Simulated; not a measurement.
**The vacancy V_S in Li9S3N (Pm-3m) at charge +1**

One charge state (+1) of a vacancy in Li9S3N (Pm-3m), run in a cell of 104 host atoms with 1 S taken out.

Calculated with an electronic-structure code; plane-wave PAW DFT, PBEsol; relaxation and single points of a defect supercell at fixed charge in a uniform background.

## Step 1: Starting point

The cell holds 103 atoms: 72 Li, 23 S and 8 N. Cell: a = 10.909 Å, b = 10.909 Å, c = 10.909 Å, α = 90.0°, β = 90.0°, γ = 90.0°. It derives from Li9S3N (space group Pm-3m). Nearest the centre at fractional (0.250, 0.500, 0.750): Li16 at 2.48 Å, Li19 at 2.48 Å, Li44 at 2.48 Å, Li40 at 2.48 Å, Li48 at 2.48 Å, Li41 at 2.48 Å, Li17 at 2.48 Å, Li21 at 2.48 Å. The cell carries charge +1.

Screening for the image-charge correction: ε∞ = 4.54, ε0 = 11.18, from a response run on this crystal (DFPT, PBEsol) at that run's own cell.

The cell's shortest repeat is 10.9 Å.

The total moment is held at 1 μB.

## Step 2: Geometry, PBEsol

Random displacements of about 0.05 Å break the site symmetry at the start, so that the relaxation can reach a distorted minimum if there is one. Forces are taken at one point at (¼, ¼, ¼). The cell holds 1 electron fewer than the neutral one, with a uniform background that keeps it neutral on the whole. The electron count is odd, so at least one spin is unpaired; this run locks the moment at 1 μB.

Contents of qp1_M1.relax/input.yaml:

```yaml
crystal:
  lattice:
    - [5.45472802, 0.0, 0.0]
    - [0.0, 5.45472802, 0.0]
    - [0.0, 0.0, 5.45472802]
  atoms:
    - { symbol: Li, position: [0.78303726, 0.21696274, 0.78303726] }
    - { symbol: Li, position: [0.21696274, 0.21696274, 0.21696274] }
    - { symbol: Li, position: [0.78303726, 0.78303726, 0.78303726] }
    - { symbol: Li, position: [0.21696274, 0.78303726, 0.21696274] }
    - { symbol: Li, position: [0.78303726, 0.21696274, 0.21696274] }
    - { symbol: Li, position: [0.78303726, 0.78303726, 0.21696274] }
    - { symbol: Li, position: [0.5, 0.5, 0.5] }
    - { symbol: Li, position: [0.21696274, 0.78303726, 0.78303726] }
    - { symbol: Li, position: [0.21696274, 0.21696274, 0.78303726] }
    - { symbol: S, position: [0.5, 0.5, 0.0] }
    - { symbol: S, position: [0.0, 0.5, 0.5] }
    - { symbol: S, position: [0.5, 0.0, 0.5] }
    - { symbol: "N", position: [0.0, 0.0, 0.0] }
  supercell: [2, 2, 2]
  defects: [{ vacancy: 50 }]
total_charge: 1
basis:
  ecutwfc: 420
  xc_grid: 2
hamiltonian:
  xc: pbesol
kpoints:
  mp_grid: { grid: [1, 1, 1], shift: [0.25, 0.25, 0.25] }
magnetization:
  spin_polarized: true
  initial_magnetization: 1
  spin_locking: { lock_magnetization: hard }
scf:
  occupations: { method: fixed }
  max_iter: 60
output:
  forces: true
  charged_corrections: { epsilon: 4.54, static_epsilon: 11.18 }
relax:
  f_tol: 0.02
  max_steps: 80
  random_displacement: { amplitude: 0.05, seed: 3788 }
checkpoint:
  write: "../qp1_M1.relax.run"
  compress: false
  write_wavefunctions: true
  write_every: 100000
```

Started as:

```
> dft run input.yaml --threads 4 --pin off --max-ram 7536MiB --backend cpu --events-out ev --progress --plain --runs-dir out
```

Numbers of over 12 decimals in the logs are rounded to 6 here.

Output:

```text
[... repeated set-up lines and file paths are left out, and long positions are rounded to six places ...]
Engine: dft, x86_64-unknown-linux-gnu
Pseudopotentials: kind: paw
Pseudopotential: Li, paw, valence charge 3, recommended cutoff 420 eV (normal), Li.paw
Pseudopotential: S, paw, valence charge 6, recommended cutoff 420 eV (normal), S.paw
Pseudopotential: N, paw, valence charge 5, recommended cutoff 420 eV (normal), N.paw
Functional definition: PBEsol
  exchange = pbesol_x
  correlation = pbesol_c
Crystal: 103 atoms, lattice volume = 1298.402 Å³
Basis set: ecut = 420 eV, 25413 PW (Γ), exchange–correlation on 150×150×150 points (8 copies of the dense FFT grid, shifted against one another)
Bands: 300, of which v1, the nominal top of the filled ones, is band 197 counted from 1 (196 counted from 0)
Symmetry: 1 space group operations
k-points: 1
Non-local potential: Li, projectors of the file, l = 0: 3, l = 1: 2, l = 2: 1
Non-local potential: S, projectors of the file, l = 0: 2, l = 1: 2, l = 2: 2
Non-local potential: N, projectors of the file, l = 0: 2, l = 1: 2, l = 2: 1
PAW form: soft (Blöchl's): semilocal exchange-correlation on the pseudo side does not see the compensation charge
PAW frozen core: S, regenerated for the run's functional, and the local potential with it (the file was generated under x = pbe(κ = 0.804, μ = 0.219515), c = pbe(β = 0.066725))
PAW frozen core: N, regenerated for the run's functional, and the local potential with it (the file was generated under x = pbe(κ = 0.804, μ = 0.219515), c = pbe(β = 0.066725))
PAW one-centre angular grid: Li, 110 points (default); XC on 64 Gauss nodes
PAW one-centre angular grid: S, 110 points (default); XC on 64 Gauss nodes
PAW one-centre angular grid: N, 110 points (default); XC on 64 Gauss nodes
Initial density: superposition of atomic densities (chi_scale 0.1, normalization cell, long waves kept (reshape's long-wave potential 0.23 eV rms))
Starting moments: Σ|m| = 1 μB on 103 of 103 sites
Initial wavefunctions: pseudopotential atomic-orbital guess
Functional: x = pbesol(κ = 0.804, μ = 0.123457), c = pbesol(β = 0.046)
SCF iter   1: F=—  HF=-38121.240603 eV  |F-HF|=—  |Δ(HF+E_count)|=         —  Δρ=2.18e-2 (↑2.06e-2 ↓2.18e-2)  dr2=5.16e1  dr2_m=3.72e-2  M=1.000 μB ∫|m|=1.006 μB  β_m=0.30  ethr=3.10e-3  ⟨swp⟩=5.0  Hψ=1810  notcnv=0  defer=198
preconditioner: auto → Resta (q_TF=auto, 2.236 Å⁻¹)  ε∞=3.2  [insulator: Δε(μ)=1.211 eV  Ē_g=10.979 eV  n_scr=250 (ndim 8)  ℏωp=16.3 eV  f_vac=0.000  ε∞_Penn≈3.2]
spin=Collinear: Resta preconditioning applied to the charge; magnetization (m = ρ↑ − ρ↓) channel mixes plain (no charge-response kernel on spin).
SCF iter   2: F=—  HF=-38110.883612 eV  |F-HF|=—  |Δ(HF+E_count)|=    1.04e1  Δρ=1.29e-2 (↑1.20e-2 ↓1.29e-2)  dr2=1.48e1  dr2_m=2.04e-2  M=1.000 μB ∫|m|=1.009 μB  β_m=0.43  ethr=3.10e-3  ⟨swp⟩=2.0  Hψ=878  notcnv=0  defer=194
SCF iter   3: F=—  HF=-38107.273270 eV  |F-HF|=—  |Δ(HF+E_count)|=    3.61e0  Δρ=6.77e-3 (↑6.40e-3 ↓6.77e-3)  dr2=3.10e0  dr2_m=4.48e-3  M=1.000 μB ∫|m|=1.019 μB  β_m=0.61  ethr=3.10e-3  ⟨swp⟩=2.0  Hψ=463  notcnv=0  defer=199
SCF iter   4: F=—  HF=-38106.451675 eV  |F-HF|=—  |Δ(HF+E_count)|=   8.22e-1  Δρ=1.07e-3 (↑1.07e-3 ↓1.07e-3)  dr2=7.91e-2  dr2_m=8.02e-5  M=1.000 μB ∫|m|=1.037 μB  β_m=0.68  ethr=7.89e-4  ⟨swp⟩=2.0  Hψ=671  notcnv=0  defer=201
SCF iter   5: F=—  HF=-38106.465274 eV  |F-HF|=—  |Δ(HF+E_count)|=   1.36e-2  Δρ=6.22e-4 (↑6.03e-4 ↓6.22e-4)  dr2=2.21e-2  dr2_m=1.90e-5  M=1.000 μB ∫|m|=1.039 μB  β_m=0.70  ethr=2.01e-5  ⟨swp⟩=3.0  Hψ=616  notcnv=0  defer=203
SCF iter   6: F=—  HF=-38106.466762 eV  |F-HF|=—  |Δ(HF+E_count)|=   1.49e-3  Δρ=3.63e-4 (↑3.50e-4 ↓3.63e-4)  dr2=8.12e-3  dr2_m=4.51e-6  M=1.000 μB ∫|m|=1.039 μB  β_m=0.62  ethr=5.63e-6  ⟨swp⟩=2.0  Hψ=613  notcnv=0  defer=203
SCF iter   7: F=—  HF=-38106.465403 eV  |F-HF|=—  |Δ(HF+E_count)|=   1.36e-3  Δρ=5.55e-5 (↑5.55e-5 ↓5.42e-5)  dr2=1.88e-4  dr2_m=2.67e-7  M=1.000 μB ∫|m|=1.038 μB  β_m=0.80  ethr=2.07e-6  ⟨swp⟩=2.0  Hψ=802  notcnv=0  defer=203
SCF iter   8: F=—  HF=-38106.465502 eV  |F-HF|=—  |Δ(HF+E_count)|=   9.98e-5  Δρ=3.27e-5 (↑3.18e-5 ↓3.27e-5)  dr2=6.97e-5  dr2_m=3.74e-8  M=1.000 μB ∫|m|=1.038 μB  β_m=0.68  ethr=4.80e-8  ⟨swp⟩=2.0  Hψ=601  notcnv=0  defer=203
SCF iter   9: F=-38106.465490 eV  HF=-38106.465494 eV  |F-HF|=4.40e-6  |Δ(HF+E_count)|=   7.83e-6  Δρ=1.00e-5 (↑9.69e-6 ↓1.00e-5)  dr2=6.73e-6  dr2_m=9.70e-9  M=1.000 μB ∫|m|=1.039 μB  ethr=2.54e-9  ⟨swp⟩=2.0  Hψ=1430  notcnv=0
SCF 1 converged in 9 iterations: F = -38106.465490 eV  dr2 = 6.73e-6
  greatest PAW one-centre occupation: 1.000 electrons in one spin orbital (limit 2), on the Li atom at site 82 (counted from 0), in its partial waves of l = 0
relax step   1: F+E_penalty+E_count = -38106.46549008 eV  Δ(F+E_penalty+E_count) = +0.000e0 eV  max|allowed force component| = 6.693e-1 eV/Å  Δτ_max = 0.0000 Å  (9 SCF iters, dr2 threshold 1.00e-5 eV, accepted)
[... the SCF cycles and remarks between the steps are left out from here to the last step ...]
relax step   2: F+E_penalty+E_count = -38107.30336002 eV  Δ(F+E_penalty+E_count) = -8.379e-1 eV  max|allowed force component| = 2.426e-1 eV/Å  Δτ_max = 0.1951 Å  (7 SCF iters, dr2 threshold 2.80e-5 eV, accepted)
relax step   3: F+E_penalty+E_count = -38107.46786833 eV  Δ(F+E_penalty+E_count) = -1.645e-1 eV  max|allowed force component| = 9.028e-3 eV/Å  Δτ_max = 0.0542 Å  (7 SCF iters, dr2 threshold 3.68e-6 eV, accepted)
iter 1 solved again at ethr=1.87e-10 eV; its pass at ethr=3.10e-3 eV (dr2=7.37e-7 eV) is discarded
SCF iter   1: F=—  HF=-38107.467868 eV  |F-HF|=—  |Δ(HF+E_count)|=         —  Δρ=3.89e-6 (↑3.72e-6 ↓3.89e-6)  dr2=7.38e-7  dr2_m=3.88e-9  M=1.000 μB ∫|m|=1.037 μB  β_m=0.30  ethr=1.87e-10  ⟨swp⟩=1.0  Hψ=1371  notcnv=0  defer=196
SCF iter   2: F=—  HF=-38107.467868 eV  |F-HF|=—  |Δ(HF+E_count)|=   5.10e-8  Δρ=2.34e-6 (↑2.25e-6 ↓2.34e-6)  dr2=2.40e-7  dr2_m=2.39e-9  M=1.000 μB ∫|m|=1.037 μB  β_m=0.43  ethr=1.87e-10  ⟨swp⟩=2.0  Hψ=604  notcnv=0  defer=196
iter 3 did not close the SCF: its close was put off for a magnetic moment that had not settled (scf_convergence_deferred on its scf_iter line)
SCF iter   3: F=-38107.467869 eV  HF=-38107.467869 eV  |F-HF|=4.41e-8  |Δ(HF+E_count)|=   1.27e-7  Δρ=1.27e-6 (↑1.23e-6 ↓1.27e-6)  dr2=8.09e-8  dr2_m=7.77e-10  M=1.000 μB ∫|m|=1.037 μB  β_m=0.60  ethr=2.54e-11  ⟨swp⟩=3.0  Hψ=1171  notcnv=0
SCF iter   4: F=-38107.467869 eV  HF=-38107.467869 eV  |F-HF|=7.28e-12  |Δ(HF+E_count)|=   5.67e-8  Δρ=1.88e-7 (↑1.72e-7 ↓1.88e-7)  dr2=1.87e-9  dr2_m=1.56e-11  M=1.000 μB ∫|m|=1.037 μB  ethr=2.06e-11  ⟨swp⟩=1.0  Hψ=1199  notcnv=0
SCF 4 converged in 4 iterations: F = -38107.467869 eV  dr2 = 1.87e-9
relax step   4: F+E_penalty+E_count = -38107.46786863 eV  Δ(F+E_penalty+E_count) = -3.041e-7 eV  max|allowed force component| = 8.950e-3 eV/Å  Δτ_max = 0.0000 Å  (4 SCF iters, accepted)
NSCF: frozen V_eff on 1 k-points
the band table was solved once a step of the walk had ended and its energy, with any forces and stress, was formed, with the checks that follow a solve (2983 applications of the Hamiltonian). They found nothing against the state; [...]
SCF converged after 4 iterations
Magnetization: 1.0000 μB (197.0000 up, 196.0000 down)
Absolute magnetization: 1.0370 μB (∫|ρ↑−ρ↓|, with the PAW one-centre terms)
Spin contamination: 0.0036 ħ² per cell (⟨S²⟩ above its minimum at these occupations)
Per-site moments (μB) at R_I (Å): [(0.00014645, 0.845138), (0.000373715, 0.845287), (7.865672967434192e-5, 0.851002), [... 100 left out ...]
Free energy (F): -38107.467869 eV
Harris-Foulkes:  -38107.467869 eV  (|F-HF|=7.28e-12)
Internal energy: -38107.467869 eV  (E = F + TS)
E sigma→0 (E₀):  -38107.467869 eV
Fermi energy:    4.375432 (↑ 4.375432, ↓ 3.455417) eV
--- Per-component energies (eV) ---
  E_band       = -5988.052269
  E_kinetic    = 5135.220930
  E_local      = -13066.964368  (includes V_loc(G=0)·N_el)
  E_nonlocal   = -1364.461304
  E_hartree    = 4041.178668
  E_xc         = -3494.358340
  E_vxc        = -3667.199153  (∫ρ·V_xc dr)
  E_paw        = -15826.235844  (= ΣΔE_a)
  E_vpaw       = -1107.008017  (= ΣTr[D̂ρ^β])
  E_aug_tail   = 0.002184  (compensation charges beyond the density's cutoff)
  E_ewald      = -13533.499420
  E_core_change = 1.649625  (= ΣΔE_core)
  E_smearing   = -0.000000  (= −TS)
  E_closure    = 0.000000  (closes the sum)
  E_deformation_potential = 13.865242  (in the stress; not in F)
  Σ components = -38107.467869   (vs F -38107.467869, Δ=0.00e0)
--- Forces (eV/Å), atoms counted from 1 ---
  atom   1  Li    -0.00454758     0.00151412     0.00408885
  atom   2  Li    -0.00322628    -0.00033817     0.00717522
  [... 13 atoms left out ...]
  atom  16  Li     0.00029701    -0.00398699    -0.00305161
  atom  17  Li    -0.00039303    -0.00214913    -0.00058513
  [... 1 atom left out ...]
  atom  19  Li     0.00353001    -0.00265347     0.00131822
  atom  20  Li    -0.00119175     0.00213062     0.00087909
  atom  21  Li    -0.00248342     0.00254034     0.00237449
  [... 18 atoms left out ...]
  atom  40  Li    -0.00052627    -0.00095137     0.00708462
  atom  41  Li    -0.00347974     0.00565534     0.00129709
  [... 2 atoms left out ...]
  atom  44  Li     0.00190753    -0.00253293    -0.00251399
  [... 1 atom left out ...]
  atom  46  Li    -0.00011113     0.00331632     0.00111215
  [... 1 atom left out ...]
  atom  48  Li    -0.00561162    -0.00202995     0.00395243
  [... 55 atoms left out ...]
  max |Σ_I F_I| component: 1.93e-5 eV/Å
--- Charged-cell corrections in eV (Makov–Payne, q = +1.000 e, ε = 11.180) ---
  F (periodic)     = -38107.467869  (uncorrected; the corrections below are reported, never added to it)
  E_corr1          = +0.167487  (monopole, q²α_M/2εL)
  F Makov-Payne    = -38107.300381  (F + E_corr1; no measured alignment; for a localised charge, not one spread in a band: unchecked)
  no potential alignment in this run, which stands beside a crystal: run the host's input off dft write-host-input, and read the two finished runs by dft place-levels (neither reads a slab, a wire or a sheet, whose cell leaves a vacuum)
--- Band table (eV) ---
  k-point 0 ↑: bands = ["-41.6798", "-41.6761", "-41.6700", "-41.6700", [... 292 left out ...] "11.6002", "11.6026", "11.6849", "11.7053"]
  k-point 0 ↓: bands = ["-41.6701", "-41.6692", "-41.6692", "-41.6687", [... 292 left out ...] "11.6127", "11.6459", "11.7197", "11.7377"]
--- Relaxed structure (4 steps of the walk, 4 accepted, 0 SCFs on fresh bases) ---
  F+E_penalty+E_count = -38107.46786863 eV   max|allowed force component| = 8.950e-3 eV/Å
  atoms:
    - { symbol: Li, position: [0.391887, 0.108363, 0.391172] }
    - { symbol: Li, position: [0.107944, 0.108444, 0.108690] }
    [... 13 atoms left out ...]
    - { symbol: Li, position: [0.396445, 0.385349, 0.897283] }
    - { symbol: Li, position: [0.102908, 0.385438, 0.603399] }
    [... 1 atom left out ...]
    - { symbol: Li, position: [0.396433, 0.385913, 0.603779] }
    - { symbol: Li, position: [0.250063, 0.233274, 0.750098] }
    - { symbol: Li, position: [0.103174, 0.385181, 0.897139] }
    [... 18 atoms left out ...]
    - { symbol: Li, position: [0.396811, 0.614357, 0.896585] }
    - { symbol: Li, position: [0.102889, 0.614386, 0.603288] }
    [... 2 atoms left out ...]
    - { symbol: Li, position: [0.396564, 0.614781, 0.602971] }
    [... 1 atom left out ...]
    - { symbol: Li, position: [0.249777, 0.766188, 0.749917] }
    [... 1 atom left out ...]
    - { symbol: Li, position: [0.102978, 0.614176, 0.896485] }
    [... 55 atoms left out ...]
```

It took 1.8 min on 4 threads of Intel Xeon 6975P-C (Granite Rapids), shared host; peak memory 4.1 GiB.

The steps of the relaxation:

```
step  energy less that of the first step (eV)  largest force component (eV/Å)
   1                                   0.0000                          0.6693
   2                                  -0.8379                          0.2426
   3                                  -1.0024                          0.0090
   4                                  -1.0024                          0.0089
```

The atoms that moved most (Å, from the sites as typed, ahead of the random displacement, the mean shift of all atoms taken out):

```
atom      dx      dy      dz  length
Li20   0.003  -0.181  -0.001   0.181
Li46   0.000   0.178  -0.003   0.178
Li44   0.057   0.070  -0.062   0.110
Li16   0.056  -0.066   0.061   0.106
Li21  -0.056  -0.068   0.059   0.106
Li41  -0.059   0.066  -0.058   0.106
Li17  -0.058  -0.065  -0.057   0.104
Li40   0.060   0.066   0.053   0.104
```

The largest force component ends at 0.0089 eV/Å, within the tolerance of 0.02 eV/Å. The energy fell by 1.00 eV, counted from the randomly displaced start.

Neighbours of the ideal centre at the end:

```
atom  distance (Å)
Li19         2.578
Li48         2.584
Li40         2.584
Li41         2.587
Li17         2.587
Li44         2.588
Li16         2.588
Li21         2.591
```

(Part 1 of 2 ends here.)

[Logs are printed without paths, hosts, clocks, repeated set-up lines and the standing remarks that a program may print on its own settings, such as how far it seeks lower states.]

[Hosts, paths, dates, database ids (printed as entryN), source tags and the programs' standing remarks are cut or masked in the printed files.]

[A defect's name tells the site on which it was built; relaxed atoms can leave that site.]

[For some hosts the program warned that the k-mesh of the response run may be too coarse for force constants and the static dielectric constant; such warnings are not shown here.]
